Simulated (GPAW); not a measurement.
# MnAu: a ladder in the plane-wave cutoff

Two starts of MnAu are run at each rung of the plane-wave cutoff. Which rung is enough?

Calculated with GPAW 26.7.0; PBE; plane waves with GPAW's PAW setups, scalar-relativistic.

## Step 1: The starting structure

The structure is cubic, space group Pm-3m (No. 221). Conventional cell: a = 3.208 Å, b = 3.208 Å, c = 3.208 Å, α = 90.00°, β = 90.00°, γ = 90.00°. Nearest to Mn lie 8 Au at 2.78 Å. Au has 8 Mn at 2.78 Å nearest. Farther neighbours are not listed.

The cell comes from a database of computed structures and need not be the stable phase.

## Step 2: Rung 1 (250 eV), start ferro +

The ladder starts at a low cutoff and climbs, to see from where on the results stand still.

order1.py reads:

```python
import json
import numpy as np
from ase import Atoms
from ase.parallel import paropen, parprint
from gpaw import GPAW

atoms = Atoms(['Mn', 'Au'],
    cell=[[3.20775807, 0.0, 0.0],
         [0.0, 3.20775807, 0.0],
         [0.0, 0.0, 3.20775807]],
    scaled_positions=[[0.5, 0.5, 0.5],
         [0.0, 0.0, 0.0]],
    pbc=True,
    magmoms=[3.5, 0.0])
atoms.calc = GPAW(mode={'name': 'pw', 'ecut': 250},
    xc='PBE',
    kpts={'size': (8, 8, 8), 'gamma': True},
    occupations={'name': 'fermi-dirac', 'width': 0.1},
    convergence={'density': 1e-05, 'energy': 1e-05},
    maxiter=200,
    symmetry={'tolerance': 1e-4},
    txt='order1.txt')
e = atoms.get_potential_energy(force_consistent=True)
res = {'free_energy': e, 'energy_sigma0': atoms.get_potential_energy(), 'fermi_energy': atoms.calc.get_fermi_level()}
res['moments'] = atoms.get_magnetic_moments().tolist()
res['total'] = atoms.get_magnetic_moment()
parprint('site moments (muB):', np.round(res['moments'], 3))
parprint(f"total moment: {res['total']:.3f} muB")
parprint(f'free energy: {e:.6f} eV')
atoms.calc.write('order1.gpw')
with paropen('results.json', 'w') as f:
    json.dump(res, f)
```

Started as:

```console
$ OMP_NUM_THREADS=1 mpirun -n 2 gpaw python order1.py > order1.log
```

The log of the run:

```text
site moments (muB): [3.756 0.065]
total moment: 4.031 muB
free energy: -12.421183 eV

--- order1.txt ---
Input parameters:
  mode=PW(ecut=250),
  convergence={'density': 1e-05, 'energy': 1e-05},
  kpts=MonkhorstPack(size=(8, 8, 8), gamma=True),
  maxiter=200,
  occupations=Occupations(name='fermi-dirac', width=0.1),
  symmetry=Symmetry(tolerance=0.0001),
  xc=XC(name='PBE')

Diagonalizing LCAO Hamiltonian
Converting LCAO to pw mode
   .-------.
  /|       |
 * |       |
 | |  Mn   |
 | .-------.
 |/       /
 Au------*

Atoms  # Å, Bohr magnetons
|   | symbol |        x |        y |        z |    initial magnetic moments |
|---|--------|----------|----------|----------|-----------------------------|
| 0 |     Mn | 1.603879 | 1.603879 | 1.603879 | ( 0.0000,  0.0000,  3.5000) |
| 1 |     Au | 0.000000 | 0.000000 | 0.000000 | ( 0.0000,  0.0000,  0.0000) |

Unit cell  # Å
| periodic |        x |        y |        z |  lengths |    angles |
|----------|----------|----------|----------|----------|-----------|
|      yes | 3.207758 | 0.000000 | 0.000000 | 3.207758 | 90.000000 |
|      yes | 0.000000 | 3.207758 | 0.000000 | 3.207758 | 90.000000 |
|      yes | 0.000000 | 0.000000 | 3.207758 | 3.207758 | 90.000000 |

Number of symmetries: 48

BZ-sampling:
  Number of BZ points: 512
  Number of IBZ points: 35

  Monkhorst-Pack size: [8, 8, 8]
  Monkhorst-Pack shift: [0.0625, 0.0625, 0.0625]

Plane wave coefficients: 305
Cutoff: 250.0 eV

Spin-components: 2 (collinear spins)
Bands:           22
Projectors:      12
Spin-degeneracy: 1
Datatype:        complex128

Parallelization:
  kpt:    2
  domain: 1
  band:   1

Density:
  Valence electrons: 26.0
  Components: 2
  Grid points: [12 12 12]
  Charge: 0.0  # |e|

Potential:
  Grid points: [12 12 12]

[... setups left out ...]
Reference energy: -548112.359182  # eV

eigensolver:
  PPCG
  Converge bands: occupied
  niter=2

density mixing:
  MSR1-Mixer
  Pratt-step length: 0.05
  Maximum mixing coefficient: 0.75
  Old densities: 10
  SVD Regularization: 0.005
  Good broyden scale: 1.0
  Trust region scale: 1.0
  Backstep threshold: 4.0
  History deletion threshold: 6.0
  Fourier metric: weight=20.0, sigma=0.015

occupation numbers:
  Fermi-Dirac:
    width: 0.1000  # eV

poisson solver:
  ecut: 2000.0  # eV

xc functional:
  name: PBE with 2 nearest neighbor stencil

convergence criteria:
- Maximum integral of absolute [dens]ity change: 1e-05 electrons / valence electron
- Maximum [total energy] change in last 3 cyles: 1e-05 eV / valence electron
- Maximum integral of absolute [eigenst]ate change: 4e-08 eV^2 / valence electron
maximum number of iterations: 200

SCF iterations
|iter     |      energy | eigst |  dens |  magmom |
|---------|-------------|-------|-------|---------|
|iter:   1|       0s |  -14.195024 | -0.22 |       |  +3.5034|
|iter:   2|       1s |  -13.051667 | -2.22 | -0.87 |  +3.5074|
|iter:   3|       1s |  -12.459400 | -2.28 | -1.04 |  +3.5699|
|iter:   4|       2s |  -12.359451 | -2.37 | -1.26 |  +3.6931|
|iter:   5|       2s |  -12.378642 | -3.55 | -1.56 |  +3.7825|
|iter:   6|       3s |  -12.397756 | -3.14 | -1.71 |  +3.9334|
|iter:   7|       3s |  -12.401666 | -3.93 | -2.20 |  +4.0133|
|iter:   8|       4s |  -12.401629 | -5.30 | -2.66 |  +4.0167|
|iter:   9|       4s |  -12.401481c| -5.46 | -2.81 |  +4.0301|
|iter:  10|       5s |  -12.401447c| -6.71 | -3.51 |  +4.0312|
|iter:  11|       5s |  -12.401433c| -7.50c| -4.05 |  +4.0311|
|iter:  12|       5s |  -12.401434c| -7.76c| -4.72 |  +4.0310|
|iter:  13|       5s |  -12.401434c| -8.66c| -5.29c|  +4.0310|

Converged in 13 steps
Energy contributions relative to reference atoms: (reference = -548112.359182)

Energy contributions:
  Kinetic:          -1.784891
  Coulomb:           1.147247
  Zero:              0.758457
  External:          0.000000
  Xc:              -12.502498
  Entropy:          -0.039498
  Spinorbit:         0.000000
  ----------------------------
  Free energy:     -12.421183
  Extrapolated:    -12.401434

dipole moment: (-11.153892, -11.153892, -11.153892)  # |e|*Ang

Total magnetic moment: (0.000000, 0.000000, 4.030958)

Local magnetic moments
|        x |        y |        z |
|----------|----------|----------|
| 0.000000 | 0.000000 | 3.756309 |  # Mn   0
| 0.000000 | 0.000000 | 0.064793 |  # Au   1

Fermi level: 8.878
Eigenvalues  # (at kpt = [0.000, 0.000, 0.000])
| band index |      eig [eV] | occ [0-1] |      eig [eV] | occ [0-1] |
|------------|---------------|-----------|---------------|-----------|
|          0 |       -72.461 |     1.000 |       -68.252 |     1.000 |
|        ... |               |           |               |           |
|          5 |         2.580 |     1.000 |         2.894 |     1.000 |
|          6 |         2.580 |     1.000 |         2.894 |     1.000 |
|          7 |         4.515 |     1.000 |         4.880 |     1.000 |
|          8 |         4.515 |     1.000 |         4.880 |     1.000 |
|          9 |         4.515 |     1.000 |         4.880 |     1.000 |
|         10 |         6.493 |     1.000 |         9.739 |     0.000 |
|         11 |         6.493 |     1.000 |         9.739 |     0.000 |
|         12 |         7.426 |     1.000 |        10.745 |     0.000 |
|         13 |         7.426 |     1.000 |        10.745 |     0.000 |
|         14 |         7.426 |     1.000 |        10.745 |     0.000 |
|         15 |        15.098 |     0.000 |        15.540 |     0.000 |
|         16 |        15.098 |     0.000 |        15.540 |     0.000 |
|         17 |        15.098 |     0.000 |        15.540 |     0.000 |
|         18 |        20.381 |     0.000 |        21.595 |     0.000 |
|         19 |        22.200 |     0.000 |        23.330 |     0.000 |
|        ... |               |           |               |           |
|         21 |        32.905 |     0.000 |        33.546 |     0.000 |

No gap
No difference between direct/indirect transitions
```

Elapsed: 9 s, on 2 MPI ranks of Arm Neoverse V2, shared host; peak memory 0.32 GiB.

Read from the output:

```
magnetization  : 4.031 μB
final state    : ferromagnetic
largest moment : 3.756 μB
```

After 13 cycles the largest moment stands at 3.76 μB.

## Step 3: Rung 1 (250 eV), start antiferro q=(1/2,1/2,1/2) +-

The second start gives the energy difference between the two end states, the quantity that is followed up the ladder. Its q is in fractions of the reciprocal vectors of the first run's cell.

order2.py reads:

```python
import json
import numpy as np
from ase import Atoms
from ase.parallel import paropen, parprint
from gpaw import GPAW

atoms = Atoms(['Mn', 'Mn', 'Au', 'Au'],
    cell=[[6.41551614, 0.0, 0.0],
         [3.20775807, 3.20775807, 0.0],
         [3.20775807, 0.0, 3.20775807]],
    scaled_positions=[[0.75, 0.5, 0.5],
         [0.25, 0.5, 0.5],
         [0.0, 0.0, 0.0],
         [0.5, 0.0, 0.0]],
    pbc=True,
    magmoms=[3.5, -3.5, 0.0, 0.0])
atoms.calc = GPAW(mode={'name': 'pw', 'ecut': 250},
    xc='PBE',
    kpts={'size': (4, 8, 8), 'gamma': True},
    occupations={'name': 'fermi-dirac', 'width': 0.1},
    convergence={'density': 1e-05, 'energy': 1e-05},
    maxiter=200,
    symmetry={'tolerance': 1e-4},
    txt='order2.txt')
e = atoms.get_potential_energy(force_consistent=True)
res = {'free_energy': e, 'energy_sigma0': atoms.get_potential_energy(), 'fermi_energy': atoms.calc.get_fermi_level()}
res['moments'] = atoms.get_magnetic_moments().tolist()
res['total'] = atoms.get_magnetic_moment()
parprint('site moments (muB):', np.round(res['moments'], 3))
parprint(f"total moment: {res['total']:.3f} muB")
parprint(f'free energy: {e:.6f} eV')
atoms.calc.write('order2.gpw')
with paropen('results.json', 'w') as f:
    json.dump(res, f)
```

Started as:

```console
$ OMP_NUM_THREADS=1 mpirun -n 2 gpaw python order2.py > order2.log
```

The log of the run:

```text
UserWarning: Initial realspace grid (24,18,18) inconsistent with symmetries.
UserWarning: Initial realspace grid (24,18,18) inconsistent with symmetries.
UserWarning: Using symmetrized grid: (24,24,24).

UserWarning: Using symmetrized grid: (24,24,24).

site moments (muB): [ 3.78 -3.78 -0.   -0.  ]
total moment: -0.000 muB
free energy: -25.026297 eV

--- order2.txt ---
Input parameters:
  mode=PW(ecut=250),
  convergence={'density': 1e-05, 'energy': 1e-05},
  kpts=MonkhorstPack(size=(4, 8, 8), gamma=True),
  maxiter=200,
  occupations=Occupations(name='fermi-dirac', width=0.1),
  symmetry=Symmetry(tolerance=0.0001),
  xc=XC(name='PBE')

Diagonalizing LCAO Hamiltonian
Converting LCAO to pw mode

                    Mn      Mn

       Au      Au

Atoms  # Å, Bohr magnetons
|   | symbol |        x |        y |        z |    initial magnetic moments |
|---|--------|----------|----------|----------|-----------------------------|
| 0 |     Mn | 8.019395 | 1.603879 | 1.603879 | ( 0.0000,  0.0000,  3.5000) |
| 1 |     Mn | 4.811637 | 1.603879 | 1.603879 | ( 0.0000,  0.0000, -3.5000) |
| 2 |     Au | 0.000000 | 0.000000 | 0.000000 | ( 0.0000,  0.0000,  0.0000) |
| 3 |     Au | 3.207758 | 0.000000 | 0.000000 | ( 0.0000,  0.0000,  0.0000) |

Number of symmetries: 8

BZ-sampling:
  Number of BZ points: 256
  Number of IBZ points: 39

  Monkhorst-Pack size: [4, 8, 8]
  Monkhorst-Pack shift: [0.125, 0.0625, 0.0625]

Plane wave coefficients: 609
Cutoff: 250.0 eV

Spin-components: 2 (collinear spins)
Bands:           36
Projectors:      24
Spin-degeneracy: 1
Datatype:        complex128

Parallelization:
  kpt:    2
[...]
|iter:  12|      33s |  -24.980338c| -8.22c| -5.06c|  -0.0000|

Converged in 12 steps
Energy contributions relative to reference atoms: (reference = -1096224.718364)

Energy contributions:
  Kinetic:          -7.133726
  Coulomb:           5.170493
  Zero:              1.532792
  External:          0.000000
  Xc:              -24.503937
  Entropy:          -0.091919
  Spinorbit:         0.000000
  ----------------------------
  Free energy:     -25.026297
  Extrapolated:    -24.980338

dipole moment: (-67.000338, -22.333440, -22.333440)  # |e|*Ang

Total magnetic moment: (0.000000, 0.000000, -0.000000)

Local magnetic moments
|        x |        y |         z |
|----------|----------|-----------|
| 0.000000 | 0.000000 |  3.780085 |  # Mn   0
| 0.000000 | 0.000000 | -3.780085 |  # Mn   1
| 0.000000 | 0.000000 | -0.000000 |  # Au   2
| 0.000000 | 0.000000 | -0.000000 |  # Au   3

Fermi level: 8.805
Eigenvalues  # (at kpt = [0.000, 0.000, 0.000])
| band index |      eig [eV] | occ [0-1] |      eig [eV] | occ [0-1] |
|------------|---------------|-----------|---------------|-----------|
|          0 |       -72.559 |     1.000 |       -72.559 |     1.000 |
|        ... |               |           |               |           |
|         16 |         4.598 |     1.000 |         4.598 |     1.000 |
|         17 |         5.839 |     1.000 |         5.839 |     1.000 |
|         18 |         5.839 |     1.000 |         5.839 |     1.000 |
|         19 |         5.920 |     1.000 |         5.920 |     1.000 |
[...]
|         29 |        12.030 |     0.000 |        12.030 |     0.000 |
|         30 |        15.200 |     0.000 |        15.200 |     0.000 |
|         31 |        15.200 |     0.000 |        15.200 |     0.000 |
|        ... |               |           |               |           |
|         35 |        15.230 |     0.000 |        15.230 |     0.000 |

No gap
No difference between direct/indirect transitions
```

It took 41 s on 2 MPI ranks; peak memory 0.43 GiB; 83 s of CPU time.

Spin moment in the augmentation sphere by atom:

| atom | spin moment in the augmentation sphere (μB) |
| --- | --- |
| Mn1 | 3.78 |
| Mn2 | -3.78 |
| Au3 | 0.00 |
| Au4 | 0.00 |

Read from the output:

- magnetization: 0 μB
- final state: antiferromagnetic

This start lies -92.0 meV a seeded atom from the first; its largest moment is 3.78 μB.

## Step 4: Rung 2 (325 eV), start ferro +

order1.py is the script of step 2 with these lines changed:

```diff
@@ -14,3 +14,3 @@
     magmoms=[3.5, 0.0])
-atoms.calc = GPAW(mode={'name': 'pw', 'ecut': 250},
+atoms.calc = GPAW(mode={'name': 'pw', 'ecut': 325},
     xc='PBE',
```

Started as:

```console
$ OMP_NUM_THREADS=1 mpirun -n 2 gpaw python order1.py > order1.log
```

The log of the run:

```text
site moments (muB): [3.76  0.064]
total moment: 4.034 muB
free energy: -12.748866 eV

--- order1.txt ---
Input parameters:
  mode=PW(ecut=325),
  convergence={'density': 1e-05, 'energy': 1e-05},
  kpts=MonkhorstPack(size=(8, 8, 8), gamma=True),
  maxiter=200,
  occupations=Occupations(name='fermi-dirac', width=0.1),
  symmetry=Symmetry(tolerance=0.0001),
  xc=XC(name='PBE')

Diagonalizing LCAO Hamiltonian
[...]
|          8 |         4.495 |     1.000 |         4.856 |     1.000 |
[...]
|         17 |        15.098 |     0.000 |        15.541 |     0.000 |
|         18 |        20.399 |     0.000 |        21.618 |     0.000 |
|         19 |        22.169 |     0.000 |        23.298 |     0.000 |
|        ... |               |           |               |           |
|         21 |        32.916 |     0.000 |        33.529 |     0.000 |

No gap
No difference between direct/indirect transitions

[key lines of the parts left out:]
Free energy:     -12.748866
Converged in 13 steps
dipole moment: (-11.141428, -11.141428, -11.141428)  # |e|*Ang
Fermi level: 8.864
```

The job ended after 9.7 s (2 MPI ranks; peak memory 0.33 GiB; 19 s of CPU time).

Read from the output:

```yaml
magnetization: 4.034 μB
final_state: ferromagnetic
largest_moment: 3.760 μB
```

The largest moment is that of rung 1, at 1.1 times its CPU time.

## Step 5: Rung 2 (325 eV), start antiferro q=(1/2,1/2,1/2) +-

order2.py is the script of step 3 with these lines changed:

```diff
@@ -16,3 +16,3 @@
     magmoms=[3.5, -3.5, 0.0, 0.0])
-atoms.calc = GPAW(mode={'name': 'pw', 'ecut': 250},
+atoms.calc = GPAW(mode={'name': 'pw', 'ecut': 325},
     xc='PBE',
```

Started as:

```console
$ OMP_NUM_THREADS=1 mpirun -n 2 gpaw python order2.py > order2.log
```

The log of the run:

```text
UserWarning: Initial realspace grid (27,20,20) inconsistent with symmetries.
UserWarning: Initial realspace grid (27,20,20) inconsistent with symmetries.
UserWarning: Using symmetrized grid: (27,27,27).

UserWarning: Using symmetrized grid: (27,27,27).

site moments (muB): [ 3.784 -3.784  0.     0.   ]
total moment: 0.000 muB
free energy: -25.679225 eV

--- order2.txt ---
Input parameters:
  mode=PW(ecut=325),
[...]
|         19 |         5.902 |     1.000 |         5.902 |     1.000 |
[...]
|         29 |        12.064 |     0.000 |        12.064 |     0.000 |
|         30 |        15.195 |     0.000 |        15.195 |     0.000 |
|         31 |        15.195 |     0.000 |        15.195 |     0.000 |
|        ... |               |           |               |           |
|         35 |        15.219 |     0.000 |        15.219 |     0.000 |

No gap
No difference between direct/indirect transitions

[key lines of the parts left out:]
Free energy:     -25.679225
Converged in 13 steps
dipole moment: (-66.923786, -22.307923, -22.307923)  # |e|*Ang
Fermi level: 8.792
```

Run time: 72 s. Hardware: 2 MPI ranks; peak memory 0.49 GiB.

This step gave:

- magnetization: 0 μB
- final state: antiferromagnetic
- largest moment: 3.784 μB

This start lies -90.7 meV a seeded atom from the first, a change of +1.2 meV since rung 1; its largest moment is 3.78 μB.

## Step 6: Rung 3 (400 eV), start ferro +

order1.py is the script of step 4 with these lines changed:

```diff
@@ -14,3 +14,3 @@
     magmoms=[3.5, 0.0])
-atoms.calc = GPAW(mode={'name': 'pw', 'ecut': 325},
+atoms.calc = GPAW(mode={'name': 'pw', 'ecut': 400},
     xc='PBE',
```

Started as:

```console
$ OMP_NUM_THREADS=1 mpirun -n 2 gpaw python order1.py > order1.log
```

The log of the run:

```text
site moments (muB): [3.765 0.064]
total moment: 4.037 muB
free energy: -12.800691 eV

--- order1.txt ---
Input parameters:
  mode=PW(ecut=400),
  convergence={'density': 1e-05, 'energy': 1e-05},
  kpts=MonkhorstPack(size=(8, 8, 8), gamma=True),
  maxiter=200,
  occupations=Occupations(name='fermi-dirac', width=0.1),
  symmetry=Symmetry(tolerance=0.0001),
  xc=XC(name='PBE')

Diagonalizing LCAO Hamiltonian
[...]
|          8 |         4.492 |     1.000 |         4.854 |     1.000 |
[...]
|         17 |        15.097 |     0.000 |        15.541 |     0.000 |
|         18 |        20.403 |     0.000 |        21.623 |     0.000 |
|         19 |        22.161 |     0.000 |        23.290 |     0.000 |
|        ... |               |           |               |           |
|         21 |        27.243 |     0.000 |        33.525 |     0.000 |

No gap
No difference between direct/indirect transitions

[key lines of the parts left out:]
Free energy:     -12.800691
Converged in 13 steps
dipole moment: (-11.140575, -11.140575, -11.140575)  # |e|*Ang
Fermi level: 8.861
```

It took 11 s on 2 MPI ranks; peak memory 0.34 GiB.

Numbers from this step:

```
magnetization  : 4.037 μB
final state    : ferromagnetic
largest moment : 3.765 μB
```

The largest moment moves by +0.01 μB from rung 2, at 1.1 times its CPU time.

## Step 7: Rung 3 (400 eV), start antiferro q=(1/2,1/2,1/2) +-

order2.py is the script of step 5 with these lines changed:

```diff
@@ -16,3 +16,3 @@
     magmoms=[3.5, -3.5, 0.0, 0.0])
-atoms.calc = GPAW(mode={'name': 'pw', 'ecut': 325},
+atoms.calc = GPAW(mode={'name': 'pw', 'ecut': 400},
     xc='PBE',
```

Started as:

```console
$ OMP_NUM_THREADS=1 mpirun -n 2 gpaw python order2.py > order2.log
```

The log of the run:

```text
UserWarning: Initial realspace grid (30,21,21) inconsistent with symmetries.
UserWarning: Initial realspace grid (30,21,21) inconsistent with symmetries.
UserWarning: Using symmetrized grid: (30,30,30).

UserWarning: Using symmetrized grid: (30,30,30).

site moments (muB): [ 3.789 -3.789  0.     0.   ]
total moment: 0.000 muB
free energy: -25.782095 eV

--- order2.txt ---
Input parameters:
  mode=PW(ecut=400),
[...]
|         19 |         5.899 |     1.000 |         5.899 |     1.000 |
[...]
|         29 |        12.064 |     0.000 |        12.064 |     0.000 |
|         30 |        15.194 |     0.000 |        15.194 |     0.000 |
|         31 |        15.194 |     0.000 |        15.194 |     0.000 |
|        ... |               |           |               |           |
|         35 |        15.219 |     0.000 |        15.219 |     0.000 |

No gap
No difference between direct/indirect transitions

[key lines of the parts left out:]
Free energy:     -25.782095
Converged in 13 steps
dipole moment: (-66.918625, -22.306203, -22.306203)  # |e|*Ang
Fermi level: 8.790
```

Run time: 82 s. Hardware: 2 MPI ranks; peak memory 0.55 GiB; 2.7 min of CPU time.

This step gave:

```yaml
magnetization: 0 μB
final_state: antiferromagnetic
largest_moment: 3.789 μB
```

This start lies -90.4 meV a seeded atom from the first, a change of +0.4 meV since rung 2; its largest moment is 3.79 μB.

(Part 1 of 2 ends here.)

[Logs and program files are shortened in this print: banners, set-up blocks, solver, clock and traceback lines can be left out without a mark of their own.]

[Logs are printed without paths, hosts, clocks, repeated set-up lines and the standing remarks that a program may print on its own settings, such as how far it seeks lower states.]

[Hosts, paths, dates, database ids (printed as entryN), source tags and the programs' standing remarks are cut or masked in the printed files.]

[Where a cell is said to come from a database of computed structures, the database is the Materials Project.]
